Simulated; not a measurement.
# The self-interstitial Zr_i (6-fold void) in ZrO2 (P2_1/c) at charge 0

One charge state (0) of a self-interstitial in ZrO2 (P2_1/c), run in a cell of 96 host atoms with 1 Zr put in.

Calculated with an electronic-structure code; plane-wave PAW DFT, r2SCAN; relaxation and single points of a defect supercell.

## Step 1: Starting point

The cell holds 97 atoms: 33 Zr and 64 O. Cell: a = 10.304 Å, b = 10.454 Å, c = 10.658 Å, α = 90.0°, β = 99.4°, γ = 90.0°. It derives from ZrO2 (space group P2_1/c). Nearest the centre at fractional (0.435, 0.018, 0.234): Zr97 at 0.00 Å, Zr25 at 2.03 Å, O54 at 2.03 Å, O36 at 2.03 Å, O9 at 2.03 Å, O35 at 2.17 Å, O53 at 2.21 Å, O32 at 2.62 Å.

Screening for the image-charge correction: ε∞ = principal values (4.99, 5.46, 5.48), ε0 = principal values (17.55, 22.75, 24.92), computed on the host (DFPT, PBEsol, on the r2SCAN cell), and a cell off the functional's own equilibrium shifts the ionic part.

The cell's shortest repeat is 10.3 Å.

Spin is on, and the cell's moment is fixed at 2 μB.

## Step 2: Relaxing the atoms, r2SCAN

Each atom starts 0.05 Å or so off its site in a random direction. Forces are taken at one point at (¼, ¼, ¼). The moment is locked at 2 μB to get this spin state; other moments, where tried, are runs of their own.

Contents of q0_M2.relax/input.yaml:

```yaml
crystal:
  lattice:
    - [10.30448712, 0.0, 0.00352834]
    - [0.0, 10.45403705, 0.0]
    - [-1.74354127, 0.0, 10.51483505]
  atoms:
    - { symbol: Zr, position: [0.36192815, 0.47894413, 0.39512011] }
    - { symbol: Zr, position: [0.36192815, 0.27105587, 0.14512011] }
    - { symbol: Zr, position: [0.13807185, 0.22894413, 0.35487989] }
    - { symbol: Zr, position: [0.13807185, 0.02105587, 0.10487989] }
    - { symbol: O, position: [0.0346024, 0.08315554, 0.42201239] }
    - { symbol: O, position: [0.0346024, 0.16684446, 0.17201239] }
    - { symbol: O, position: [0.27519842, 0.12868602, 0.01104655] }
    - { symbol: O, position: [0.22480158, 0.37868602, 0.23895345] }
    - { symbol: O, position: [0.27519842, 0.12131398, 0.26104655] }
[... 1 atom line left out ...]
    - { symbol: O, position: [0.4653976, 0.33315554, 0.32798761] }
    - { symbol: O, position: [0.4653976, 0.41684446, 0.07798761] }
[... 4 atom lines left out ...]
    - { symbol: O, position: [0.0346024, 0.08315554, 0.92201239] }
[... 1 atom line left out ...]
    - { symbol: O, position: [0.27519842, 0.12868602, 0.51104655] }
[... 2 atom lines left out ...]
    - { symbol: O, position: [0.22480158, 0.37131398, 0.98895345] }
[... 2 atom lines left out ...]
    - { symbol: Zr, position: [0.36192815, 0.97894413, 0.39512011] }
    - { symbol: Zr, position: [0.36192815, 0.77105587, 0.14512011] }
    - { symbol: Zr, position: [0.13807185, 0.72894413, 0.35487989] }
[... 3 atom lines left out ...]
    - { symbol: O, position: [0.27519842, 0.62868602, 0.01104655] }
    - { symbol: O, position: [0.22480158, 0.87868602, 0.23895345] }
    - { symbol: O, position: [0.27519842, 0.62131398, 0.26104655] }
    - { symbol: O, position: [0.22480158, 0.87131398, 0.48895345] }
    - { symbol: O, position: [0.4653976, 0.83315554, 0.32798761] }
    - { symbol: O, position: [0.4653976, 0.91684446, 0.07798761] }
    - { symbol: Zr, position: [0.36192815, 0.97894413, 0.89512011] }
[... 8 atom lines left out ...]
    - { symbol: O, position: [0.22480158, 0.87131398, 0.98895345] }
    - { symbol: O, position: [0.4653976, 0.83315554, 0.82798761] }
    - { symbol: O, position: [0.4653976, 0.91684446, 0.57798761] }
[... 2 atom lines left out ...]
    - { symbol: Zr, position: [0.63807185, 0.22894413, 0.35487989] }
    - { symbol: Zr, position: [0.63807185, 0.02105587, 0.10487989] }
    - { symbol: O, position: [0.5346024, 0.08315554, 0.42201239] }
    - { symbol: O, position: [0.5346024, 0.16684446, 0.17201239] }
    - { symbol: O, position: [0.77519842, 0.12868602, 0.01104655] }
    - { symbol: O, position: [0.72480158, 0.37868602, 0.23895345] }
    - { symbol: O, position: [0.77519842, 0.12131398, 0.26104655] }
[... 6 atom lines left out ...]
    - { symbol: Zr, position: [0.63807185, 0.02105587, 0.60487989] }
    - { symbol: O, position: [0.5346024, 0.08315554, 0.92201239] }
    - { symbol: O, position: [0.5346024, 0.16684446, 0.67201239] }
    - { symbol: O, position: [0.77519842, 0.12868602, 0.51104655] }
[... 5 atom lines left out ...]
    - { symbol: Zr, position: [0.86192815, 0.97894413, 0.39512011] }
[... 1 atom line left out ...]
    - { symbol: Zr, position: [0.63807185, 0.72894413, 0.35487989] }
[... 2 atom lines left out ...]
    - { symbol: O, position: [0.5346024, 0.66684446, 0.17201239] }
[... 1 atom line left out ...]
    - { symbol: O, position: [0.72480158, 0.87868602, 0.23895345] }
[... 1 atom line left out ...]
    - { symbol: O, position: [0.72480158, 0.87131398, 0.48895345] }
[... 1 atom line left out ...]
    - { symbol: O, position: [0.9653976, 0.91684446, 0.07798761] }
[... 9 atom lines left out ...]
    - { symbol: O, position: [0.72480158, 0.87131398, 0.98895345] }
[... 2 atom lines left out ...]
    - { symbol: Zr, position: [0.435378, 0.017799, 0.233722] }
  host:
    repeats: [2, 2, 2]
    atoms:
      - { symbol: Zr, position: [0.7238563, 0.95788826, 0.79024022] }
      - { symbol: Zr, position: [0.7238563, 0.54211174, 0.29024022] }
      # ... 10 more atoms of the perfect host
basis:
  ecutwfc: 500
  xc_grid: 2
hamiltonian:
  xc: r2scan
  pseudopotentials: { kind: paw, paw: { folder: soft_1 } }
kpoints:
  mp_grid: { grid: [1, 1, 1], shift: [0.25, 0.25, 0.25] }
magnetization:
  spin_polarized: true
  initial_magnetization: 2
  spin_locking: { lock_magnetization: hard }
scf:
  occupations: { method: fixed }
  max_iter: 60
output:
  forces: true
  charged_corrections:
    epsilon: [[5.41, 0.0, 0.17], [0.0, 5.46, 0.0], [0.17, 0.0, 5.06]]
    static_epsilon: [[24.57, 0.0, 1.56], [0.0, 22.75, 0.0], [1.56, 0.0, 17.9]]
    defect_position: [0.435378, 0.017799, 0.233722]
relax:
  f_tol: 0.02
  max_steps: 80
  random_displacement: { amplitude: 0.05, seed: 5321 }
checkpoint:
  write: "../q0_M2.relax.run"
  compress: false
  write_wavefunctions: true
  write_every: 100000
```

The run is started by

```
$ dft run input.yaml --threads 6 --pin off --max-ram 37683MiB --backend cuda --events-out ev --progress --plain --runs-dir out
```

Numbers of over 12 decimals in the logs are rounded to 6 here.

Output:

```text
[... repeated set-up lines and file paths are left out, and long positions are rounded to six places ...]
Warning: This run holds its total moment fixed (magnetization.spin_locking.lock_magnetization: hard) and mixes its density by anderson or broyden (scf.mixing.algorithm, typed or taken by auto). [...]
Engine: dft, x86_64-unknown-linux-gnu
Pseudopotentials: kind: paw
Pseudopotential: Zr, paw, valence charge 12, recommended cutoff 500 eV (meta_gga), soft_1/Zr.paw
Pseudopotential: O, paw, valence charge 6, recommended cutoff 500 eV (meta_gga), soft_1/O.paw
Functional definition: r2SCAN
  parameter k0 = 0.174
  parameter k1 = 0.065
  parameter a1 = 4.9479
  exchange = r2scan_x(k0 = k0, k1 = k1, a1 = a1)
  correlation = r2scan_c
device memory: the entry about to start is reckoned to put 9.9 GiB on a device that reports 73.2 GiB free
GPU FFT provider: cuFFT
GPU libraries: cuBLAS 13.8.2, cuFFT 12.4.0, cuSOLVER 12.3.4
Crystal: 97 atoms, lattice volume = 1132.759 Å³
Basis set: ecut = 500 eV, 28759 PW (Γ), exchange–correlation on 160×160×160 points (8 copies of the dense FFT grid, shifted against one another)
Bands: 488, of which v1, the nominal top of the filled ones, is band 390 counted from 1 (389 counted from 0)
Symmetry: 1 space group operations
k-points: 1
Non-local potential: Zr, projectors of the file, l = 0: 3, l = 1: 2, l = 2: 2, l = 3: 1
Non-local potential: O, projectors of the file, l = 0: 2, l = 1: 2, l = 2: 1
PAW form: soft (Blöchl's): semilocal exchange-correlation on the pseudo side does not see the compensation charge
PAW frozen core: Zr, regenerated for the run's functional (the file was generated under x = pbe(κ = 0.804, μ = 0.219515), c = pbe(β = 0.066725))
PAW frozen core: O, regenerated for the run's functional (the file was generated under x = pbe(κ = 0.804, μ = 0.219515), c = pbe(β = 0.066725))
PAW one-centre angular grid: Zr, 590 points (default); XC on 160 Gauss nodes
PAW one-centre angular grid: O, 302 points (default); XC on 160 Gauss nodes
Initial density: superposition of atomic densities (chi_scale 0.1, normalization cell, long waves kept (reshape's long-wave potential 0.51 eV rms))
Starting moments: Σ|m| = 2 μB on 97 of 97 sites
Initial wavefunctions: pseudopotential atomic-orbital guess
GPU buffer pool allocated for 512000 grid points (all kernels)
GPU transforms: local potential: pruned to the plane-wave sphere, on 75×80×80; band sums: pruned to the plane-wave sphere, on 80×80×80
Functional: x = r2scan, c = r2scan; τ floored in thin density (d = 2e-4 eV/Å³)
SCF iter   1: F=—  HF=-175015.951924 eV  |F-HF|=—  |Δ(HF+E_count)|=         —  Δρ=3.67e-2 (↑3.67e-2 ↓3.57e-2)  dr2=1.39e2  dr2_τ=2.70e0  dr2_m=3.25e-1  M=2.000 μB ∫|m|=2.122 μB  β_m=1.20  ethr=3.10e-3  ⟨swp⟩=5.0  Hψ=3298  notcnv=0  defer=190
preconditioner: auto → Resta (q_TF=auto, 2.564 Å⁻¹)  ε∞=3.8  [insulator: Δε(μ)=0.189 eV  Ē_g=17.441 eV  n_scr=316 (ndim 8)  ℏωp=29.2 eV  f_vac=0.000  ε∞_Penn≈3.8]
spin=Collinear: Resta preconditioning applied to the charge; magnetization (m = ρ↑ − ρ↓) channel mixes plain (no charge-response kernel on spin).
SCF iter   2: F=—  HF=-175003.165074 eV  |F-HF|=—  |Δ(HF+E_count)|=    1.28e1  Δρ=2.34e-2 (↑2.29e-2 ↓2.34e-2)  dr2=2.95e1  dr2_τ=5.38e-1  dr2_m=3.12e-1  M=2.000 μB ∫|m|=2.386 μB  β_m=1.20  ethr=3.10e-3  ⟨swp⟩=3.0  Hψ=1807  notcnv=0  defer=190  κ⁻¹=1.0e0(r=1)
SCF iter   3: F=—  HF=-175005.081544 eV  |F-HF|=—  |Δ(HF+E_count)|=    1.92e0  Δρ=1.49e-2 (↑1.49e-2 ↓1.49e-2)  dr2=8.93e0  dr2_τ=1.44e-1  dr2_m=9.32e-2  M=2.000 μB ∫|m|=2.203 μB  β_m=1.20  ethr=3.10e-3  ⟨swp⟩=3.0  Hψ=1805  notcnv=0  defer=189  κ⁻¹=8.3e-2(r=2)
SCF iter   4: F=—  HF=-175006.069758 eV  |F-HF|=—  |Δ(HF+E_count)|=   9.88e-1  Δρ=9.16e-3 (↑9.08e-3 ↓9.16e-3)  dr2=3.19e0  dr2_τ=4.24e-2  dr2_m=9.01e-3  M=2.000 μB ∫|m|=2.149 μB  β_m=1.20  ethr=1.15e-3  ⟨swp⟩=2.0  Hψ=1315  notcnv=0  defer=190  κ⁻¹=1.4e-2(r=3)
SCF iter   5: F=—  HF=-175006.207974 eV  |F-HF|=—  |Δ(HF+E_count)|=   1.38e-1  Δρ=3.34e-3 (↑3.34e-3 ↓3.26e-3)  dr2=4.75e-1  dr2_τ=1.01e-2  dr2_m=1.37e-2  M=2.000 μB ∫|m|=2.138 μB  β_m=1.20  ethr=4.09e-4  ⟨swp⟩=3.0  Hψ=1549  notcnv=0  defer=192  κ⁻¹=4.7e-3(r=4)
SCF iter   6: F=—  HF=-175006.251817 eV  |F-HF|=—  |Δ(HF+E_count)|=   4.38e-2  Δρ=1.81e-3 (↑1.81e-3 ↓1.63e-3)  dr2=1.58e-1  dr2_τ=1.98e-3  dr2_m=2.61e-3  M=2.000 μB ∫|m|=2.105 μB  β_m=1.20  ethr=6.09e-5  ⟨swp⟩=2.5  Hψ=1768  notcnv=0  defer=192  κ⁻¹=1.0e-3(r=5)
SCF iter   7: F=—  HF=-175006.261791 eV  |F-HF|=—  |Δ(HF+E_count)|=   9.97e-3  Δρ=1.01e-3 (↑9.77e-4 ↓1.01e-3)  dr2=4.46e-2  dr2_τ=6.95e-4  dr2_m=5.87e-4  M=2.000 μB ∫|m|=2.102 μB  β_m=1.20  ethr=2.03e-5  ⟨swp⟩=3.5  Hψ=1576  notcnv=0  defer=192  κ⁻¹=3.4e-4(r=6)
SCF iter   8: F=—  HF=-175006.270403 eV  |F-HF|=—  |Δ(HF+E_count)|=   8.61e-3  Δρ=5.48e-4 (↑5.46e-4 ↓5.48e-4)  dr2=9.79e-3  dr2_τ=2.09e-4  dr2_m=2.19e-4  M=2.000 μB ∫|m|=2.099 μB  β_m=1.20  ethr=5.71e-6  ⟨swp⟩=3.0  Hψ=1551  notcnv=0  defer=192  κ⁻¹=7.0e-5(r=7)
SCF iter   9: F=—  HF=-175006.273016 eV  |F-HF|=—  |Δ(HF+E_count)|=   2.61e-3  Δρ=3.66e-4 (↑3.66e-4 ↓3.58e-4)  dr2=4.47e-3  dr2_τ=7.99e-5  dr2_m=2.32e-5  M=2.000 μB ∫|m|=2.099 μB  β_m=1.20  ethr=1.25e-6  ⟨swp⟩=2.0  Hψ=1756  notcnv=0  defer=192  κ⁻¹=1.6e-5(r=8)
SCF iter  10: F=—  HF=-175006.274628 eV  |F-HF|=—  |Δ(HF+E_count)|=   1.61e-3  Δρ=1.24e-4 (↑1.24e-4 ↓1.24e-4)  dr2=5.81e-4  dr2_τ=1.14e-5  dr2_m=1.94e-5  M=2.000 μB ∫|m|=2.099 μB  β_m=1.20  ethr=5.73e-7  ⟨swp⟩=2.5  Hψ=1572  notcnv=0  defer=192  κ⁻¹=1.6e-5(r=8)
SCF iter  11: F=—  HF=-175006.274832 eV  |F-HF|=—  |Δ(HF+E_count)|=   2.05e-4  Δρ=6.96e-5 (↑6.96e-5 ↓6.43e-5)  dr2=1.75e-4  dr2_τ=3.51e-6  dr2_m=4.12e-6  M=2.000 μB ∫|m|=2.098 μB  β_m=1.20  ethr=7.45e-8  ⟨swp⟩=2.0  Hψ=1567  notcnv=0  defer=192  κ⁻¹=2.3e-5(r=8)
SCF iter  12: F=—  HF=-175006.274884 eV  |F-HF|=—  |Δ(HF+E_count)|=   5.21e-5  Δρ=3.59e-5 (↑3.45e-5 ↓3.59e-5)  dr2=3.90e-5  dr2_τ=9.49e-7  dr2_m=4.26e-7  M=2.000 μB ∫|m|=2.099 μB  β_m=1.20  ethr=2.24e-8  ⟨swp⟩=3.0  Hψ=1569  notcnv=0  defer=192  κ⁻¹=9.3e-6(r=8)
SCF iter  13: F=—  HF=-175006.274901 eV  |F-HF|=—  |Δ(HF+E_count)|=   1.70e-5  Δρ=1.77e-5 (↑1.77e-5 ↓1.62e-5)  dr2=8.05e-6  dr2_τ=2.22e-7  dr2_m=1.72e-7  M=2.000 μB ∫|m|=2.099 μB  β_m=1.20  ethr=1.28e-9  ⟨swp⟩=4.0  Hψ=3292  notcnv=0  κ⁻¹=2.5e-5(r=8)
SCF iter  14: F=-175006.274907 eV  HF=-175006.274906 eV  |F-HF|=1.02e-6  |Δ(HF+E_count)|=   4.61e-6  Δρ=9.01e-6 (↑9.01e-6 ↓8.42e-6)  dr2=2.06e-6  dr2_τ=5.48e-8  dr2_m=5.72e-8  M=2.000 μB ∫|m|=2.099 μB  ethr=1.03e-9  ⟨swp⟩=3.5  Hψ=2542  notcnv=0
SCF 1 converged in 14 iterations: F = -175006.274907 eV  dr2 = 2.06e-6
[...]
relax step   3: F+E_penalty+E_count = -175014.51575438 eV  Δ(F+E_penalty+E_count) = -2.633e0 eV  max|allowed force component| = 9.466e-1 eV/Å  Δτ_max = 0.1964 Å  (10 SCF iters, dr2 threshold 1.00e-4 eV, accepted)
relax step   4: F+E_penalty+E_count = -175015.00190675 eV  Δ(F+E_penalty+E_count) = -4.862e-1 eV  max|allowed force component| = 4.274e-1 eV/Å  Δτ_max = 0.2000 Å  (9 SCF iters, dr2 threshold 5.60e-5 eV, accepted)
relax step   5: F+E_penalty+E_count = -175014.99108321 eV  Δ(F+E_penalty+E_count) = +1.082e-2 eV  max|allowed force component| = 6.510e-1 eV/Å  Δτ_max = 0.1030 Å  (9 SCF iters, dr2 threshold 1.14e-5 eV, rejected (line search))
relax step   6: F+E_penalty+E_count = -175015.05266803 eV  Δ(F+E_penalty+E_count) = -5.076e-2 eV  max|allowed force component| = 2.902e-1 eV/Å  Δτ_max = 0.0448 Å  (11 SCF iters, accepted)
relax step   7: F+E_penalty+E_count = -175015.01450004 eV  Δ(F+E_penalty+E_count) = +3.817e-2 eV  max|allowed force component| = 4.615e-1 eV/Å  Δτ_max = 0.1000 Å  (9 SCF iters, dr2 threshold 1.72e-5 eV, rejected (line search))
relax step   8: F+E_penalty+E_count = -175015.06351027 eV  Δ(F+E_penalty+E_count) = -1.084e-2 eV  max|allowed force component| = 1.280e-1 eV/Å  Δτ_max = 0.0266 Å  (12 SCF iters, accepted)
relax step   9: F+E_penalty+E_count = -175015.06809075 eV  Δ(F+E_penalty+E_count) = -4.580e-3 eV  max|allowed force component| = 9.565e-2 eV/Å  Δτ_max = 0.0136 Å  (8 SCF iters, dr2 threshold 3.19e-6 eV, accepted)
relax step  10: F+E_penalty+E_count = -175015.06881877 eV  Δ(F+E_penalty+E_count) = -7.280e-4 eV  max|allowed force component| = 5.816e-2 eV/Å  Δτ_max = 0.0144 Å  (8 SCF iters, dr2 threshold 1.78e-6 eV, accepted)
relax step  11: F+E_penalty+E_count = -175015.06935058 eV  Δ(F+E_penalty+E_count) = -5.318e-4 eV  max|allowed force component| = 1.923e-2 eV/Å  Δτ_max = 0.0097 Å  (8 SCF iters, dr2 threshold 1.25e-6 eV, accepted)
iter 1 solved again at ethr=1.08e-11 eV; its pass at ethr=3.10e-3 eV (dr2=8.44e-8 eV) is discarded
SCF iter   1: F=—  HF=-175015.069351 eV  |F-HF|=—  |Δ(HF+E_count)|=         —  Δρ=1.70e-6 (↑1.70e-6 ↓1.68e-6)  dr2=8.41e-8  dr2_τ=1.54e-9  dr2_m=9.20e-10  M=2.000 μB ∫|m|=2.142 μB  β_m=1.20  ethr=1.08e-11  ⟨swp⟩=2.0  Hψ=3162  notcnv=0  defer=184
SCF iter   2: F=-175015.069351 eV  HF=-175015.069351 eV  |F-HF|=1.97e-8  |Δ(HF+E_count)|=   1.71e-8  Δρ=1.25e-6 (↑1.25e-6 ↓1.25e-6)  dr2=4.88e-8  dr2_τ=8.37e-10  dr2_m=6.18e-11  M=2.000 μB ∫|m|=2.142 μB  ethr=1.08e-11  ⟨swp⟩=2.0  Hψ=2414  notcnv=0
SCF 12 converged in 2 iterations: F = -175015.069351 eV  dr2 = 4.88e-8
relax step  12: F+E_penalty+E_count = -175015.06935060 eV  Δ(F+E_penalty+E_count) = -2.113e-8 eV  max|allowed force component| = 1.923e-2 eV/Å  Δτ_max = 0.0000 Å  (2 SCF iters, accepted)
NSCF: frozen V_eff on 1 k-points
the band table was solved once a step of the walk had ended and its energy, with any forces and stress, was formed, with the checks that follow a solve (4991 applications of the Hamiltonian). They found nothing against the state; [...]
iter 1 solved again at ethr=6.28e-12 eV; its pass at ethr=3.10e-3 eV (dr2=4.90e-8 eV) is discarded
SCF iter   1: F=—  HF=-175015.069351 eV  |F-HF|=—  |Δ(HF+E_count)|=         —  Δρ=1.25e-6 (↑1.25e-6 ↓1.25e-6)  dr2=4.88e-8  dr2_τ=8.38e-10  dr2_m=6.34e-11  M=2.000 μB ∫|m|=2.142 μB  β_m=1.20  ethr=6.28e-12  ⟨swp⟩=2.0  Hψ=3494  notcnv=0
SCF iter   2: F=-175015.069351 eV  HF=-175015.069351 eV  |F-HF|=1.39e-8  |Δ(HF+E_count)|=   1.08e-8  Δρ=9.52e-7 (↑9.47e-7 ↓9.52e-7)  dr2=2.95e-8  dr2_τ=4.83e-10  dr2_m=9.45e-12  M=2.000 μB ∫|m|=2.142 μB  ethr=6.25e-12  ⟨swp⟩=2.5  Hψ=1762  notcnv=0
SCF 13 converged in 2 iterations: F = -175015.069351 eV  dr2 = 2.95e-8
NSCF: frozen V_eff on 1 k-points
the band table was solved once a step of the walk had ended and its energy, with any forces and stress, was formed, with the checks that follow a solve (3581 applications of the Hamiltonian). They found nothing against the state; [...]
SCF converged after 2 iterations
Stability not checked: this state was not tested for a lower state beside it, because the mixer in use, unlike msr1, does not test its closes by its own steps (another_mixer; see scf.mixing.algorithm and scf.lower_state_search)
Magnetization: 2.0000 μB (391.0000 up, 389.0000 down)
Absolute magnetization: 2.1611 μB (∫|ρ↑−ρ↓|, with the PAW one-centre terms)
Spin contamination: 0.0153 ħ² per cell (⟨S²⟩ above its minimum at these occupations)
Per-site moments (μB) at R_I (Å): [(0.00102233, 0.851234), (0.031075, 0.835656), (0.00919605, 0.845266), [... 94 left out ...]
Free energy (F): -175015.069351 eV
Harris-Foulkes:  -175015.069351 eV  (|F-HF|=1.39e-8)
Internal energy: -175015.069351 eV  (E = F + TS)
E sigma→0 (E₀):  -175015.069351 eV
Fermi energy:    14.101718 (↑ 14.101718, ↓ 13.637555) eV
--- Per-component energies (eV) ---
  E_band       = -3498.025503
  E_kinetic    = 21395.207067
  E_local      = -40053.696613  (includes V_loc(G=0)·N_el)
  E_nonlocal   = 5681.773123
  E_hartree    = 14004.045183
  E_xc         = -9545.295156
  E_vxc        = -13329.700468  (∫ρ·V_xc dr)
  E_paw        = -108906.281722  (= ΣΔE_a)
  E_vpaw       = -6012.725530  (= ΣTr[D̂ρ^β])
  E_aug_tail   = 0.017008  (compensation charges beyond the density's cutoff)
  E_vtau       = 813.010454  (kinetic-family band-sum trace: ∫τ·v_τ [+ j·A + Jᵃ·Aᵃ] dr)
  E_ewald      = -57583.357528
  E_core_change = -7.480712  (= ΣΔE_core)
  E_smearing   = -0.000000  (= −TS)
  E_closure    = -0.000000  (closes the sum)
  Σ components = -175015.069351   (vs F -175015.069351, Δ=0.00e0)
--- Forces (eV/Å), atoms counted from 1 ---
  atom   1  Zr    -0.00041794    -0.00005259    -0.00326215
  atom   2  Zr     0.00024611    -0.01359982     0.00145075
  [... 6 atoms left out ...]
  atom   9  O      0.00119588    -0.00090131    -0.00029814
  [... 15 atoms left out ...]
  atom  25  Zr    -0.00759618    -0.00050302    -0.01520852
  atom  26  Zr     0.00406574     0.00189906     0.00429941
  [... 5 atoms left out ...]
  atom  32  O     -0.00105277     0.00468886     0.00821605
  [... 2 atoms left out ...]
  atom  35  O     -0.00381722     0.00572443     0.01487476
  atom  36  O     -0.00048240    -0.00150772    -0.00477456
  [... 15 atoms left out ...]
  atom  52  Zr     0.00146355    -0.00094542    -0.01346826
  atom  53  O     -0.00229221    -0.01925180    -0.00244327
  atom  54  O      0.00377584     0.00631466     0.00003335
  [... 42 atoms left out ...]
  atom  97  Zr     0.00265055     0.01180107    -0.00204233
  max |Σ_I F_I| component: 1.62e-3 eV/Å
--- Band table (eV) ---
  k-point 0 ↑: bands = ["-38.7374", "-38.7117", "-38.6797", "-38.6616", [... 480 left out ...] "17.8703", "17.9163", "17.9618", "17.9648"]
  k-point 0 ↓: bands = ["-38.7328", "-38.7102", "-38.6796", "-38.6558", [... 480 left out ...] "17.9274", "17.9630", "18.0012", "18.0146"]
--- Relaxed structure (12 steps of the walk, 10 accepted, 0 SCFs on fresh bases) ---
  F+E_penalty+E_count = -175015.06935060 eV   max|allowed force component| = 1.923e-2 eV/Å
  atoms:
    - { symbol: Zr, position: [0.360193, 0.480416, 0.397387] }
    - { symbol: Zr, position: [0.361382, 0.284537, 0.147512] }
    [... 6 atoms left out ...]
    - { symbol: O, position: [0.277221, 0.127603, 0.270055] }
    [... 15 atoms left out ...]
    - { symbol: Zr, position: [0.344539, 0.978511, 0.421002] }
    - { symbol: Zr, position: [0.355524, 0.764137, 0.145693] }
    [... 5 atoms left out ...]
    - { symbol: O, position: [0.214882, 0.876824, 0.251790] }
    [... 2 atoms left out ...]
    - { symbol: O, position: [0.464747, 0.842791, 0.321558] }
    - { symbol: O, position: [0.480661, 0.897459, 0.066306] }
    [... 15 atoms left out ...]
    - { symbol: Zr, position: [0.655338, 0.019000, 0.091983] }
    - { symbol: O, position: [0.526216, 0.083621, 0.412613] }
    - { symbol: O, position: [0.546854, 0.187270, 0.159663] }
    [... 42 atoms left out ...]
    - { symbol: Zr, position: [0.443674, 0.023205, 0.213251] }
```

It took 40 s on 1 × NVIDIA H100 80GB HBM3 with 6 threads of AMD EPYC 7R13 (Zen 3), shared host; peak memory 3.2 GiB.

The steps of the relaxation:

| step | energy less that of the first step (eV) | largest force component (eV/Å) |
| --- | --- | --- |
| 1 | 0.0000 | 17.3725 |
| 2 | -5.6079 | 5.7985 |
| 3 | -8.2408 | 0.9466 |
| 4 | -8.7270 | 0.4274 |
| 5 | -8.7162 | 0.6510 |
| 6 | -8.7778 | 0.2902 |
| 7 | -8.7396 | 0.4615 |
| 8 | -8.7886 | 0.1280 |
| 9 | -8.7932 | 0.0957 |
| 10 | -8.7939 | 0.0582 |
| 11 | -8.7944 | 0.0192 |
| 12 | -8.7944 | 0.0192 |

Relaxation steps 5, 7 were tried and not accepted.

The atoms that moved most (Å, from the sites as typed, ahead of the random displacement, the mean shift of all atoms taken out):

| atom | dx | dy | dz | length |
| --- | --- | --- | --- | --- |
| Zr25 | -0.224 | -0.007 | 0.273 | 0.353 |
| O7 | 0.218 | -0.145 | 0.234 | 0.351 |
| O36 | 0.178 | -0.205 | -0.122 | 0.297 |
| O54 | 0.148 | 0.211 | -0.129 | 0.288 |
| Zr97 | 0.121 | 0.054 | -0.214 | 0.252 |
| Zr52 | 0.201 | -0.024 | -0.134 | 0.243 |
| O34 | -0.150 | -0.090 | 0.158 | 0.236 |
| O55 | 0.147 | 0.058 | -0.099 | 0.186 |

The largest force component ends at 0.0192 eV/Å, within the tolerance of 0.02 eV/Å. The energy fell by 8.79 eV, counted from the randomly displaced start.

Neighbours of Zr97 at the end:

| atom | distance (Å) |
| --- | --- |
| O36 | 2.126 |
| O54 | 2.144 |
| O9 | 2.200 |
| O35 | 2.203 |
| O53 | 2.247 |
| O7 | 2.422 |
| Zr25 | 2.627 |
| Zr52 | 2.711 |

(Continued in part 2 of 2.)

[Logs are printed without paths, hosts, clocks, repeated set-up lines and the standing remarks that a program may print on its own settings, such as how far it seeks lower states.]

[Hosts, paths, dates, database ids (printed as entryN), source tags and the programs' standing remarks are cut or masked in the printed files.]

[A defect's name tells the site on which it was built; relaxed atoms can leave that site.]

[For some hosts the program warned that the k-mesh of the response run may be too coarse for force constants and the static dielectric constant; such warnings are not shown here.]
